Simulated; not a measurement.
## The hydrogen interstitial H_i (antibonding, by N) in GaN (F-43m) at charge 0

How does the lattice of GaN (F-43m) respond to H_i (antibonding, by N) at charge 0, and which states lie at the filling edge? The model is a cell of 54 host atoms with 1 H put in.

Main program and level: unnamed code; plane-wave PAW DFT, r2SCAN; relaxation and single points of a defect supercell.

### Step 1. The structure

The cell holds 55 atoms: 27 Ga, 27 N and 1 H. Cell: a = 9.828 Å, b = 9.828 Å, c = 9.828 Å, α = 60.0°, β = 60.0°, γ = 60.0°. It derives from GaN (space group F-43m). Nearest the centre at fractional (0.461, 0.461, 0.285): H55 at 0.00 Å, N28 at 1.06 Å, Ga27 at 1.93 Å, Ga33 at 1.93 Å, Ga45 at 1.93 Å, N26 at 2.49 Å, N32 at 2.49 Å, N44 at 2.49 Å.

Coordinates:

```xyz
55
Lattice="0.0000 6.9497 6.9497 6.9497 0.0000 6.9497 6.9497 6.9497 0.0000" Properties=species:S:1:pos:R:3 pbc="T T T"
Ga    0.0000    0.0000    0.0000
N     1.1583    1.1583    1.1583
Ga    2.3166    2.3166    0.0000
N     3.4749    3.4749    1.1583
Ga    4.6331    4.6331    0.0000
N     5.7914    5.7914    1.1583
Ga    2.3166    0.0000    2.3166
N     3.4749    1.1583    3.4749
Ga    4.6331    2.3166    2.3166
N     5.7914    3.4749    3.4749
Ga    6.9497    4.6331    2.3166
N     8.1080    5.7914    3.4749
Ga    4.6331    0.0000    4.6331
N     5.7914    1.1583    5.7914
Ga    6.9497    2.3166    4.6331
N     8.1080    3.4749    5.7914
Ga    9.2663    4.6331    4.6331
N    10.4246    5.7914    5.7914
Ga    0.0000    2.3166    2.3166
N     1.1583    3.4749    3.4749
Ga    2.3166    4.6331    2.3166
N     3.4749    5.7914    3.4749
Ga    4.6331    6.9497    2.3166
N     5.7914    8.1080    3.4749
Ga    2.3166    2.3166    4.6331
N     3.4749    3.4749    5.7914
Ga    4.6331    4.6331    4.6331
N     5.7914    5.7914    5.7914
Ga    6.9497    6.9497    4.6331
N     8.1080    8.1080    5.7914
Ga    4.6331    2.3166    6.9497
N     5.7914    3.4749    8.1080
Ga    6.9497    4.6331    6.9497
N     8.1080    5.7914    8.1080
Ga    9.2663    6.9497    6.9497
N    10.4246    8.1080    8.1080
Ga    0.0000    4.6331    4.6331
N     1.1583    5.7914    5.7914
Ga    2.3166    6.9497    4.6331
N     3.4749    8.1080    5.7914
Ga    4.6331    9.2663    4.6331
N     5.7914   10.4246    5.7914
Ga    2.3166    4.6331    6.9497
N     3.4749    5.7914    8.1080
Ga    4.6331    6.9497    6.9497
N     5.7914    8.1080    8.1080
Ga    6.9497    9.2663    6.9497
N     8.1080   10.4246    8.1080
Ga    4.6331    4.6331    9.2663
N     5.7914    5.7914   10.4246
Ga    6.9497    6.9497    9.2663
N     8.1080    8.1080   10.4246
Ga    9.2663    9.2663    9.2663
N    10.4246   10.4246   10.4246
H     5.1792    5.1792    6.4037
```

The host's dielectric constants go in as inputs: 6.00 for the electrons alone, 10.56 with the ions, computed on the host (DFPT, PBEsol, on the r2SCAN cell), and a cell off the functional's own equilibrium shifts the ionic part.

The relaxed host is scaled by +3.0 % along all axes; the dielectric constants are those of the unstrained host.

The cell's shortest repeat is 9.8 Å.

Spin is on, and the cell's moment is fixed at 1 μB.

### Step 2. Relaxing the atoms, r2SCAN

Each atom starts 0.05 Å or so off its site in a random direction: a symmetric start keeps its symmetry, and would miss off-centre moves and Jahn–Teller distortions. Forces are taken on a 2×2×2 shifted mesh. The electron count is odd, so at least one spin is unpaired; this run locks the moment at 1 μB.

q0_M1.relax/input.yaml

```yaml
crystal:
  lattice:
    - [0.0, 2.31656985, 2.31656985]
    - [2.31656985, 0.0, 2.31656985]
    - [2.31656985, 2.31656985, 0.0]
  atoms:
    - { symbol: Ga, position: [0.0, 0.0, 0.0] }
    - { symbol: "N", position: [0.25, 0.25, 0.25] }
  supercell: [3, 3, 3]
  defects:
    - { interstitial: { symbol: H, position: [0.460716, 0.460716, 0.284518] } }
basis:
  ecutwfc: 500
  xc_grid: 2
hamiltonian:
  xc: r2scan
  pseudopotentials: { kind: paw, paw: { folder: soft_1 } }
kpoints:
  mp_grid: { grid: [2, 2, 2], shift: [0.5, 0.5, 0.5] }
magnetization:
  spin_polarized: true
  initial_magnetization: 1
  spin_locking: { lock_magnetization: hard }
scf:
  occupations: { method: fixed }
  max_iter: 100
output:
  forces: true
  charged_corrections: { epsilon: 6.0, static_epsilon: 10.56 }
relax:
  f_tol: 0.02
  max_steps: 80
  random_displacement: { amplitude: 0.05, seed: 8500 }
checkpoint:
  write: "../q0_M1.relax.run"
  compress: false
  write_wavefunctions: true
  write_every: 100000
```

On the command line:

```
$ dft run input.yaml --threads 4 --pin off --max-ram 7536MiB --backend cpu --events-out ev --progress --plain --runs-dir out
```

Numbers of over 12 decimals in the logs are rounded to 6 here.

The program printed:

```text
[... repeated set-up lines and file paths are left out, and long positions are rounded to six places ...]
Warning: This run holds its total moment fixed (magnetization.spin_locking.lock_magnetization: hard) and mixes its density by anderson or broyden (scf.mixing.algorithm, typed or taken by auto). [...]
Engine: dft, aarch64-unknown-linux-gnu
Pseudopotentials: kind: paw
Pseudopotential: Ga, paw, valence charge 13, recommended cutoff 500 eV (meta_gga), soft_1/Ga.paw
Pseudopotential: N, paw, valence charge 5, recommended cutoff 500 eV (meta_gga), soft_1/N.paw
Pseudopotential: H, paw, valence charge 1, recommended cutoff 500 eV (meta_gga), soft_1/H.paw
Functional definition: r2SCAN
  parameter k0 = 0.174
  parameter k1 = 0.065
  parameter a1 = 4.9479
  exchange = r2scan_x(k0 = k0, k1 = k1, a1 = a1)
  correlation = r2scan_c
Crystal: 55 atoms, lattice volume = 671.321 Å³
Basis set: ecut = 500 eV, 16889 PW (Γ), exchange–correlation on 144×144×144 points (8 copies of the dense FFT grid, shifted against one another)
Bands: 299, of which v1, the nominal top of the filled ones, is band 244 counted from 1 (243 counted from 0)
Symmetry: 1 space group operations
k-points: 4 of 8 (time reversal used)
Non-local potential: Ga, projectors of the file, l = 0: 2, l = 1: 2, l = 2: 3, l = 3: 1
Non-local potential: N, projectors of the file, l = 0: 2, l = 1: 2, l = 2: 1
Non-local potential: H, projectors of the file, l = 0: 2, l = 1: 1
PAW form: soft (Blöchl's): semilocal exchange-correlation on the pseudo side does not see the compensation charge
PAW frozen core: Ga, regenerated for the run's functional (the file was generated under x = pbe(κ = 0.804, μ = 0.219515), c = pbe(β = 0.066725))
PAW frozen core: N, regenerated for the run's functional (the file was generated under x = pbe(κ = 0.804, μ = 0.219515), c = pbe(β = 0.066725))
PAW one-centre angular grid: Ga, 590 points (default); XC on 160 Gauss nodes
PAW one-centre angular grid: N, 302 points (default); XC on 160 Gauss nodes
PAW one-centre angular grid: H, 302 points (default); XC on 160 Gauss nodes
Initial density: superposition of atomic densities (chi_scale 0.1, normalization cell, long waves kept (reshape's long-wave potential 0.04 eV rms))
Starting moments: Σ|m| = 1 μB on 55 of 55 sites
Initial wavefunctions: pseudopotential atomic-orbital guess
Functional: x = r2scan, c = r2scan; τ floored in thin density (d = 2e-4 eV/Å³)
SCF iter   1: F=—  HF=-112782.743874 eV  |F-HF|=—  |Δ(HF+E_count)|=         —  Δρ=5.42e-2 (↑5.19e-2 ↓5.42e-2)  dr2=6.07e1  dr2_τ=1.55e0  dr2_m=2.51e-2  M=1.000 μB ∫|m|=1.040 μB  β_m=1.20  ethr=3.10e-3  ⟨swp⟩=4.2  Hψ=6252  notcnv=0  defer=414
preconditioner: auto → Resta (q_TF=auto, 2.586 Å⁻¹)  ε∞=4.3  [insulator: Δε(μ)=0.564 eV  Ē_g=17.330 eV  n_scr=180 (ndim 8)  ℏωp=31.6 eV  f_vac=0.000  ε∞_Penn≈4.3]
spin=Collinear: Resta preconditioning applied to the charge; magnetization (m = ρ↑ − ρ↓) channel mixes plain (no charge-response kernel on spin).
SCF iter   2: F=—  HF=-112772.756190 eV  |F-HF|=—  |Δ(HF+E_count)|=    9.99e0  Δρ=3.43e-2 (↑3.43e-2 ↓3.37e-2)  dr2=2.14e1  dr2_τ=9.36e-2  dr2_m=1.12e-3  M=1.000 μB ∫|m|=1.064 μB  β_m=1.20  ethr=3.10e-3  ⟨swp⟩=2.0  Hψ=3952  notcnv=0  defer=412  κ⁻¹=1.0e0(r=1)
SCF iter   3: F=—  HF=-112771.042374 eV  |F-HF|=—  |Δ(HF+E_count)|=    1.71e0  Δρ=1.63e-2 (↑1.58e-2 ↓1.63e-2)  dr2=3.75e0  dr2_τ=2.27e-2  dr2_m=1.27e-3  M=1.000 μB ∫|m|=1.079 μB  β_m=1.20  ethr=3.10e-3  ⟨swp⟩=2.0  Hψ=3332  notcnv=0  defer=418  κ⁻¹=7.5e-2(r=2)
SCF iter   4: F=—  HF=-112770.905375 eV  |F-HF|=—  |Δ(HF+E_count)|=   1.37e-1  Δρ=8.41e-3 (↑8.41e-3 ↓8.20e-3)  dr2=1.06e0  dr2_τ=1.01e-2  dr2_m=3.83e-4  M=1.000 μB ∫|m|=1.087 μB  β_m=1.20  ethr=7.70e-4  ⟨swp⟩=2.0  Hψ=2799  notcnv=0  defer=424  κ⁻¹=1.2e-2(r=3)
SCF iter   5: F=—  HF=-112770.843770 eV  |F-HF|=—  |Δ(HF+E_count)|=   6.16e-2  Δρ=2.37e-3 (↑2.37e-3 ↓1.96e-3)  dr2=6.34e-2  dr2_τ=4.51e-4  dr2_m=5.52e-4  M=1.000 μB ∫|m|=1.091 μB  β_m=1.20  ethr=2.18e-4  ⟨swp⟩=2.4  Hψ=3223  notcnv=0  defer=428  κ⁻¹=3.6e-4(r=4)
SCF iter   6: F=—  HF=-112770.876489 eV  |F-HF|=—  |Δ(HF+E_count)|=   3.27e-2  Δρ=1.70e-3 (↑1.41e-3 ↓1.70e-3)  dr2=2.91e-2  dr2_τ=1.61e-4  dr2_m=2.22e-4  M=1.000 μB ∫|m|=1.092 μB  β_m=1.20  ethr=1.30e-5  ⟨swp⟩=2.0  Hψ=3955  notcnv=0  defer=428  κ⁻¹=3.0e-4(r=5)
SCF iter   7: F=—  HF=-112770.896446 eV  |F-HF|=—  |Δ(HF+E_count)|=   2.00e-2  Δρ=4.16e-4 (↑4.16e-4 ↓3.28e-4)  dr2=2.18e-3  dr2_τ=2.66e-5  dr2_m=7.20e-5  M=1.000 μB ∫|m|=1.091 μB  β_m=1.20  ethr=5.98e-6  ⟨swp⟩=2.0  Hψ=3955  notcnv=0  defer=428  κ⁻¹=4.1e-5(r=6)
SCF iter   8: F=—  HF=-112770.896385 eV  |F-HF|=—  |Δ(HF+E_count)|=   6.02e-5  Δρ=1.52e-4 (↑1.51e-4 ↓1.52e-4)  dr2=2.69e-4  dr2_τ=4.57e-6  dr2_m=7.06e-6  M=1.000 μB ∫|m|=1.091 μB  β_m=1.20  ethr=4.48e-7  ⟨swp⟩=2.5  Hψ=4309  notcnv=0  defer=428  κ⁻¹=1.1e-5(r=7)
SCF iter   9: F=—  HF=-112770.896807 eV  |F-HF|=—  |Δ(HF+E_count)|=   4.22e-4  Δρ=9.70e-5 (↑9.24e-5 ↓9.70e-5)  dr2=8.60e-5  dr2_τ=1.18e-6  dr2_m=1.28e-6  M=1.000 μB ∫|m|=1.090 μB  β_m=1.20  ethr=5.52e-8  ⟨swp⟩=2.5  Hψ=3914  notcnv=0  defer=428  κ⁻¹=1.8e-6(r=8)
SCF iter  10: F=—  HF=-112770.897118 eV  |F-HF|=—  |Δ(HF+E_count)|=   3.10e-4  Δρ=4.95e-5 (↑4.95e-5 ↓4.72e-5)  dr2=2.16e-5  dr2_τ=2.87e-7  dr2_m=2.22e-7  M=1.000 μB ∫|m|=1.091 μB  β_m=1.20  ethr=1.77e-8  ⟨swp⟩=2.5  Hψ=3942  notcnv=0  defer=428  κ⁻¹=8.9e-7(r=8)
SCF iter  11: F=-112770.897220 eV  HF=-112770.897209 eV  |F-HF|=1.13e-5  |Δ(HF+E_count)|=   9.08e-5  Δρ=2.45e-5 (↑2.43e-5 ↓2.45e-5)  dr2=6.93e-6  dr2_τ=5.78e-8  dr2_m=4.21e-8  M=1.000 μB ∫|m|=1.090 μB  ethr=2.05e-9  ⟨swp⟩=4.0  Hψ=6872  notcnv=0
SCF 1 converged in 11 iterations: F = -112770.897220 eV  dr2 = 6.93e-6
  greatest PAW one-centre occupation: 0.995 electrons in one spin orbital (limit 2), on the Ga atom at site 26 (counted from 0), in its partial waves of l = 2
relax step   1: F+E_penalty+E_count = -112770.89722004 eV  Δ(F+E_penalty+E_count) = +0.000e0 eV  max|allowed force component| = 2.954e0 eV/Å  Δτ_max = 0.0000 Å  (11 SCF iters, dr2 threshold 1.00e-5 eV, accepted)
[... the SCF cycles and remarks between the steps are left out from here to the last step ...]
relax step   2: F+E_penalty+E_count = -112772.38981181 eV  Δ(F+E_penalty+E_count) = -1.493e0 eV  max|allowed force component| = 1.067e0 eV/Å  Δτ_max = 0.1195 Å  (8 SCF iters, dr2 threshold 1.00e-4 eV, accepted)
relax step   3: F+E_penalty+E_count = -112772.46381524 eV  Δ(F+E_penalty+E_count) = -7.400e-2 eV  max|allowed force component| = 4.113e0 eV/Å  Δτ_max = 0.0980 Å  (8 SCF iters, dr2 threshold 7.12e-5 eV, accepted)
[...]
relax step  15: F+E_penalty+E_count = -112772.95242711 eV  Δ(F+E_penalty+E_count) = -4.672e-3 eV  max|allowed force component| = 8.718e-2 eV/Å  Δτ_max = 0.0488 Å  (11 SCF iters, accepted)
relax step  16: F+E_penalty+E_count = -112772.95279635 eV  Δ(F+E_penalty+E_count) = -3.692e-4 eV  max|allowed force component| = 2.547e-2 eV/Å  Δτ_max = 0.0128 Å  (7 SCF iters, dr2 threshold 3.94e-6 eV, accepted)
SCF iter   1: F=—  HF=-112772.952777 eV  |F-HF|=—  |Δ(HF+E_count)|=         —  Δρ=1.54e-4 (↑1.44e-4 ↓1.54e-4)  dr2=2.19e-4  dr2_τ=1.30e-4  dr2_m=1.47e-6  M=1.000 μB ∫|m|=1.125 μB  β_m=1.20  ethr=3.29e-7  ⟨swp⟩=4.5  Hψ=5400  notcnv=0  defer=428
SCF iter   2: F=—  HF=-112772.952973 eV  |F-HF|=—  |Δ(HF+E_count)|=   1.97e-4  Δρ=1.07e-4 (↑1.07e-4 ↓1.05e-4)  dr2=1.02e-4  dr2_τ=5.07e-7  dr2_m=6.69e-8  M=1.000 μB ∫|m|=1.125 μB  β_m=1.20  ethr=4.51e-8  ⟨swp⟩=2.0  Hψ=4540  notcnv=0  defer=411  κ⁻¹=1.0e0(r=1)
SCF iter   3: F=—  HF=-112772.952963 eV  |F-HF|=—  |Δ(HF+E_count)|=   9.81e-6  Δρ=6.06e-5 (↑5.92e-5 ↓6.06e-5)  dr2=3.57e-5  dr2_τ=2.10e-7  dr2_m=1.74e-8  M=1.000 μB ∫|m|=1.125 μB  β_m=1.20  ethr=2.10e-8  ⟨swp⟩=2.0  Hψ=3686  notcnv=0  defer=402  κ⁻¹=1.0e-1(r=2)
SCF iter   4: F=—  HF=-112772.952982 eV  |F-HF|=—  |Δ(HF+E_count)|=   1.89e-5  Δρ=1.04e-5 (↑1.00e-5 ↓1.04e-5)  dr2=3.50e-6  dr2_τ=1.79e-8  dr2_m=2.24e-8  M=1.000 μB ∫|m|=1.125 μB  β_m=1.20  ethr=7.33e-9  ⟨swp⟩=2.0  Hψ=3918  notcnv=0  defer=401  κ⁻¹=5.2e-3(r=3)
SCF iter   5: F=—  HF=-112772.952983 eV  |F-HF|=—  |Δ(HF+E_count)|=   9.93e-7  Δρ=6.63e-6 (↑6.63e-6 ↓6.07e-6)  dr2=1.24e-6  dr2_τ=4.20e-9  dr2_m=6.47e-9  M=1.000 μB ∫|m|=1.125 μB  β_m=1.20  ethr=7.19e-10  ⟨swp⟩=2.0  Hψ=3939  notcnv=0  defer=401  κ⁻¹=1.9e-3(r=4)
SCF iter   6: F=—  HF=-112772.952983 eV  |F-HF|=—  |Δ(HF+E_count)|=   1.96e-7  Δρ=3.96e-6 (↑3.50e-6 ↓3.96e-6)  dr2=3.87e-7  dr2_τ=1.48e-9  dr2_m=3.17e-9  M=1.000 μB ∫|m|=1.125 μB  β_m=1.20  ethr=2.55e-10  ⟨swp⟩=2.0  Hψ=3601  notcnv=0  defer=401  κ⁻¹=6.7e-4(r=5)
SCF iter   7: F=—  HF=-112772.952983 eV  |F-HF|=—  |Δ(HF+E_count)|=   2.44e-8  Δρ=1.08e-6 (↑1.08e-6 ↓1.04e-6)  dr2=2.80e-8  dr2_τ=1.85e-10  dr2_m=1.07e-9  M=1.000 μB ∫|m|=1.125 μB  β_m=1.20  ethr=2.05e-11  ⟨swp⟩=3.0  Hψ=7091  notcnv=0  κ⁻¹=1.5e-4(r=6)
SCF iter   8: F=-112772.952983 eV  HF=-112772.952983 eV  |F-HF|=2.02e-8  |Δ(HF+E_count)|=   9.28e-9  Δρ=6.94e-7 (↑6.94e-7 ↓6.71e-7)  dr2=9.38e-9  dr2_τ=6.32e-11  dr2_m=2.83e-11  M=1.000 μB ∫|m|=1.125 μB  ethr=5.76e-12  ⟨swp⟩=3.0  Hψ=5390  notcnv=0
SCF 17 converged in 8 iterations: F = -112772.952983 eV  dr2 = 9.38e-9
relax step  17: F+E_penalty+E_count = -112772.95298347 eV  Δ(F+E_penalty+E_count) = -1.871e-4 eV  max|allowed force component| = 5.356e-3 eV/Å  Δτ_max = 0.0025 Å  (8 SCF iters, accepted)
NSCF: frozen V_eff on 4 k-points
the band table was solved once a step of the walk had ended and its energy, with any forces and stress, was formed, with the checks that follow a solve (9092 applications of the Hamiltonian). They found nothing against the state; [...]
iter 1 solved again at ethr=1.92e-12 eV; its pass at ethr=3.10e-3 eV (dr2=9.37e-9 eV) is discarded
SCF iter   1: F=—  HF=-112772.952983 eV  |F-HF|=—  |Δ(HF+E_count)|=         —  Δρ=6.95e-7 (↑6.95e-7 ↓6.71e-7)  dr2=9.38e-9  dr2_τ=6.34e-11  dr2_m=2.86e-11  M=1.000 μB ∫|m|=1.125 μB  β_m=1.20  ethr=1.92e-12  ⟨swp⟩=2.0  Hψ=8220  notcnv=0
SCF iter   2: F=-112772.952983 eV  HF=-112772.952983 eV  |F-HF|=1.11e-8  |Δ(HF+E_count)|=   1.11e-8  Δρ=5.38e-7 (↑5.30e-7 ↓5.38e-7)  dr2=5.81e-9  dr2_τ=3.13e-11  dr2_m=1.96e-12  M=1.000 μB ∫|m|=1.125 μB  ethr=1.92e-12  ⟨swp⟩=2.0  Hψ=4372  notcnv=0
SCF 18 converged in 2 iterations: F = -112772.952983 eV  dr2 = 5.81e-9
NSCF: frozen V_eff on 4 k-points
the band table was solved once a step of the walk had ended and its energy, with any forces and stress, was formed, with the checks that follow a solve (7147 applications of the Hamiltonian). They found nothing against the state; [...]
SCF converged after 2 iterations
Stability not checked: this state was not tested for a lower state beside it, because the mixer in use, unlike msr1, does not test its closes by its own steps (another_mixer; see scf.mixing.algorithm and scf.lower_state_search)
Magnetization: 1.0000 μB (244.0000 up, 243.0000 down)
Absolute magnetization: 1.1002 μB (∫|ρ↑−ρ↓|, with the PAW one-centre terms)
Spin contamination: 0.0042 ħ² per cell (⟨S²⟩ above its minimum at these occupations)
Per-site moments (μB) at R_I (Å): [(0.00043745, 0.826876), (0.00665904, 0.825564), (0.00103713, 0.825564), [... 52 left out ...]
Free energy (F): -112772.952983 eV
Harris-Foulkes:  -112772.952983 eV  (|F-HF|=1.11e-8)
Internal energy: -112772.952983 eV  (E = F + TS)
E sigma→0 (E₀):  -112772.952983 eV
Fermi energy:    10.663437 (↑ 10.868128, ↓ 8.108336) eV
--- Per-component energies (eV) ---
  E_band       = -962.358490
  E_kinetic    = 6422.667509
  E_local      = -40065.165178  (includes V_loc(G=0)·N_el)
  E_nonlocal   = -1440.590855
  E_hartree    = 24926.464149
  E_xc         = -3106.648783
  E_vxc        = -3752.330573  (∫ρ·V_xc dr)
  E_paw        = -57803.779365  (= ΣΔE_a)
  E_vpaw       = -12186.138268  (= ΣTr[D̂ρ^β])
  E_aug_tail   = 0.000642  (compensation charges beyond the density's cutoff)
  E_vtau       = 206.270106  (kinetic-family band-sum trace: ∫τ·v_τ [+ j·A + Jᵃ·Aᵃ] dr)
  E_ewald      = -41687.470090
  E_core_change = -18.431014  (= ΣΔE_core)
  E_smearing   = -0.000000  (= −TS)
  E_closure    = 0.000000  (closes the sum)
  Σ components = -112772.952983   (vs F -112772.952983, Δ=0.00e0)
--- Forces (eV/Å), atoms counted from 1 ---
  atom   1  Ga     0.00013011    -0.00000411     0.00071452
  atom   2  N     -0.00022829    -0.00042858     0.00032583
  [... 23 atoms left out ...]
  atom  26  N      0.00010724    -0.00077696    -0.00051531
  atom  27  Ga     0.00124872     0.00225826     0.00443691
  atom  28  N     -0.00431840    -0.00541953     0.00099557
  [... 2 atoms left out ...]
  atom  31  Ga    -0.00159382     0.00351446    -0.00007538
  atom  32  N      0.00421156    -0.00235250     0.00024445
  atom  33  Ga    -0.00411765     0.00489534    -0.00299031
  [... 9 atoms left out ...]
  atom  43  Ga     0.00255171    -0.00178439    -0.00065267
  atom  44  N     -0.00119676     0.00337519    -0.00001750
  atom  45  Ga     0.00383611    -0.00268157    -0.00288381
  [... 9 atoms left out ...]
  atom  55  H      0.00302091     0.00229369    -0.00307170
  max |Σ_I F_I| component: 3.75e-3 eV/Å
--- Band table (eV; the first three rows and the last of 8) ---
  k-point 0 ↑: bands = ["-8.6565", "-7.7769", "-7.4621", "-7.3519", [... 291 left out ...] "17.2270", "17.8911", "18.0135", "18.0768"]
  k-point 1 ↑: bands = ["-8.6500", "-7.6585", "-7.5439", "-7.4395", [... 291 left out ...] "17.1351", "17.3419", "17.6379", "17.7065"]
  [... further k-points left out ...]
--- Relaxed structure (17 steps of the walk, 15 accepted, 0 SCFs on fresh bases) ---
  F+E_penalty+E_count = -112772.95298347 eV   max|allowed force component| = 5.356e-3 eV/Å
  atoms:
    - { symbol: Ga, position: [-0.000640, -0.001323, 0.003043] }
    - { symbol: N, position: [0.082287, 0.081589, 0.087244] }
    [... 23 atoms left out ...]
    - { symbol: N, position: [0.415994, 0.415303, 0.081809] }
    - { symbol: Ga, position: [0.328200, 0.327536, 0.332081] }
    - { symbol: N, position: [0.440413, 0.439721, 0.345639] }
    [... 2 atoms left out ...]
    - { symbol: Ga, position: [0.331832, 0.667322, -0.000540] }
    - { symbol: N, position: [0.415927, 0.752934, 0.081797] }
    - { symbol: Ga, position: [0.328281, 0.677836, 0.332055] }
    [... 9 atoms left out ...]
    - { symbol: Ga, position: [0.668010, 0.331156, -0.000538] }
    - { symbol: N, position: [0.753643, 0.415227, 0.081796] }
    - { symbol: Ga, position: [0.678510, 0.327611, 0.332056] }
    [... 9 atoms left out ...]
    - { symbol: H, position: [0.482870, 0.482165, 0.218032] }
```

Wall time 42 min (4 threads of Arm Neoverse V1, shared host); peak memory 6.5 GiB.

Relaxation path:

| step | energy less that of the first step (eV) | largest force component (eV/Å) |
| --- | --- | --- |
| 1 | 0.0000 | 2.9543 |
| 2 | -1.4926 | 1.0674 |
| 3 | -1.5666 | 4.1128 |
| 4 | -1.9543 | 0.4938 |
| 5 | -1.9833 | 0.1527 |
| 6 | -2.0178 | 0.1207 |
| 7 | -2.0246 | 0.0727 |
| 8 | -2.0270 | 0.0248 |
| 9 | -2.0278 | 0.0349 |
| 10 | -2.0292 | 0.0298 |
| 11 | -2.0379 | 0.0943 |
| 12 | -2.0060 | 0.2714 |
| 13 | -2.0505 | 0.0679 |
| 14 | -2.0363 | 0.2027 |
| 15 | -2.0552 | 0.0872 |
| 16 | -2.0556 | 0.0255 |
| 17 | -2.0558 | 0.0054 |

Relaxation steps 12, 14 were tried and not accepted.

The atoms that moved most (Å, from the sites as typed, ahead of the random displacement, the mean shift of all atoms taken out):

| atom | dx | dy | dz | length |
| --- | --- | --- | --- | --- |
| N28 | -0.331 | -0.331 | 0.329 | 0.572 |
| H55 | -0.311 | -0.310 | 0.306 | 0.536 |
| Ga29 | 0.094 | 0.094 | -0.093 | 0.163 |
| Ga27 | -0.047 | -0.047 | -0.072 | 0.098 |
| Ga33 | 0.071 | -0.046 | 0.046 | 0.097 |
| Ga45 | -0.046 | 0.071 | 0.046 | 0.096 |
| N30 | 0.041 | 0.041 | -0.006 | 0.058 |
| N12 | 0.040 | 0.007 | -0.040 | 0.057 |

The largest force component ends at 0.0054 eV/Å, within the tolerance of 0.02 eV/Å. The energy fell by 2.06 eV, counted from the randomly displaced start.

Neighbours of H55 at the end:

| atom | distance (Å) |
| --- | --- |
| N28 | 1.024 |
| Ga27 | 2.186 |
| Ga45 | 2.189 |
| Ga33 | 2.189 |
| N26 | 2.202 |
| N32 | 2.208 |
| N44 | 2.208 |
| Ga43 | 2.590 |
| Ga31 | 2.590 |
| Ga49 | 2.594 |

(Continued in part 2 of 2.)

[Logs are printed without paths, hosts, clocks, repeated set-up lines and the standing remarks that a program may print on its own settings, such as how far it seeks lower states.]

[Hosts, paths, dates, database ids (printed as entryN), source tags and the programs' standing remarks are cut or masked in the printed files.]

[A defect's name tells the site on which it was built; relaxed atoms can leave that site.]

[For some hosts the program warned that the k-mesh of the response run may be too coarse for force constants and the static dielectric constant; such warnings are not shown here.]
